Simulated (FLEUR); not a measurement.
```
! title: Collinear magnetic orders of TbZn with FLEUR
! method: PBE with U = 6 eV on Tb f; all-electron FLAPW, Dirac cores, scalar-relativistic bands (and 1 further level or step)
! program: FLEUR MaX-R8.1
! settings of one run: kmax 3.6 1/bohr, gmax 10.8 1/bohr, muffin tin radii Tb: 2.8, Zn: 2.8 bohr, lmax Tb: [10, 8], Zn: [10, 8], hist occupations, smearing width 0.08 eV, mixer Anderson, mixing 0.05, max iterations 130, stop 0.0001 me/bohr³, collinear spin, 6×6×6 k-mesh, double counting FLL, mesh matched on, seeded occupations whole cubic f orbitals, Hund's first rule, starting moments 6 0 μB
! cost: 4 runs, 4.3 min in all on 4 MPI ranks of Intel Xeon Platinum 8259CL at 2.50GHz (Skylake/Cascade Lake), shared host (the runs of this entry)
! notes: The run is spin-polarised, with a total moment of 6.62 μB a cell. Known weakness: open f shell state may not be lowest. The f shell was seeded by Hund’s rules, so the run need not end in the lowest state; crystal-field states that mix several m can carry less. Only 3 starts were tried; other patterns of signs, canted and longer-period orders were not.
! lowest state found: ferromagnetic (initial ferro +)
! largest site spin moment: 6.32 μB
! next finished state: antiferromagnetic, 32.6 meV a seeded atom higher
! orbital moment on the atom of largest spin, along its spin (spin–orbit run): 2.95 μB
! spin plus orbital moment: Tb 9.23 μB
CELL_PARAMETERS angstrom
3.56600 0.00000 0.00000
0.00000 3.56600 0.00000
0.00000 0.00000 3.56600
ATOMIC_POSITIONS crystal
Tb 0.00000 0.00000 0.00000
Zn 0.50000 0.50000 0.50000
```

[Logs and program files are shortened in this print: banners, set-up blocks, solver, clock and traceback lines can be left out without a mark of their own.]

[Logs are printed without paths, hosts, clocks, repeated set-up lines and the standing remarks that a program may print on its own settings, such as how far it seeks lower states.]

[Hosts, paths, dates, database ids (printed as entryN), source tags and the programs' standing remarks are cut or masked in the printed files.]

[Where a cell is said to come from a database of computed structures, the database is the Materials Project.]
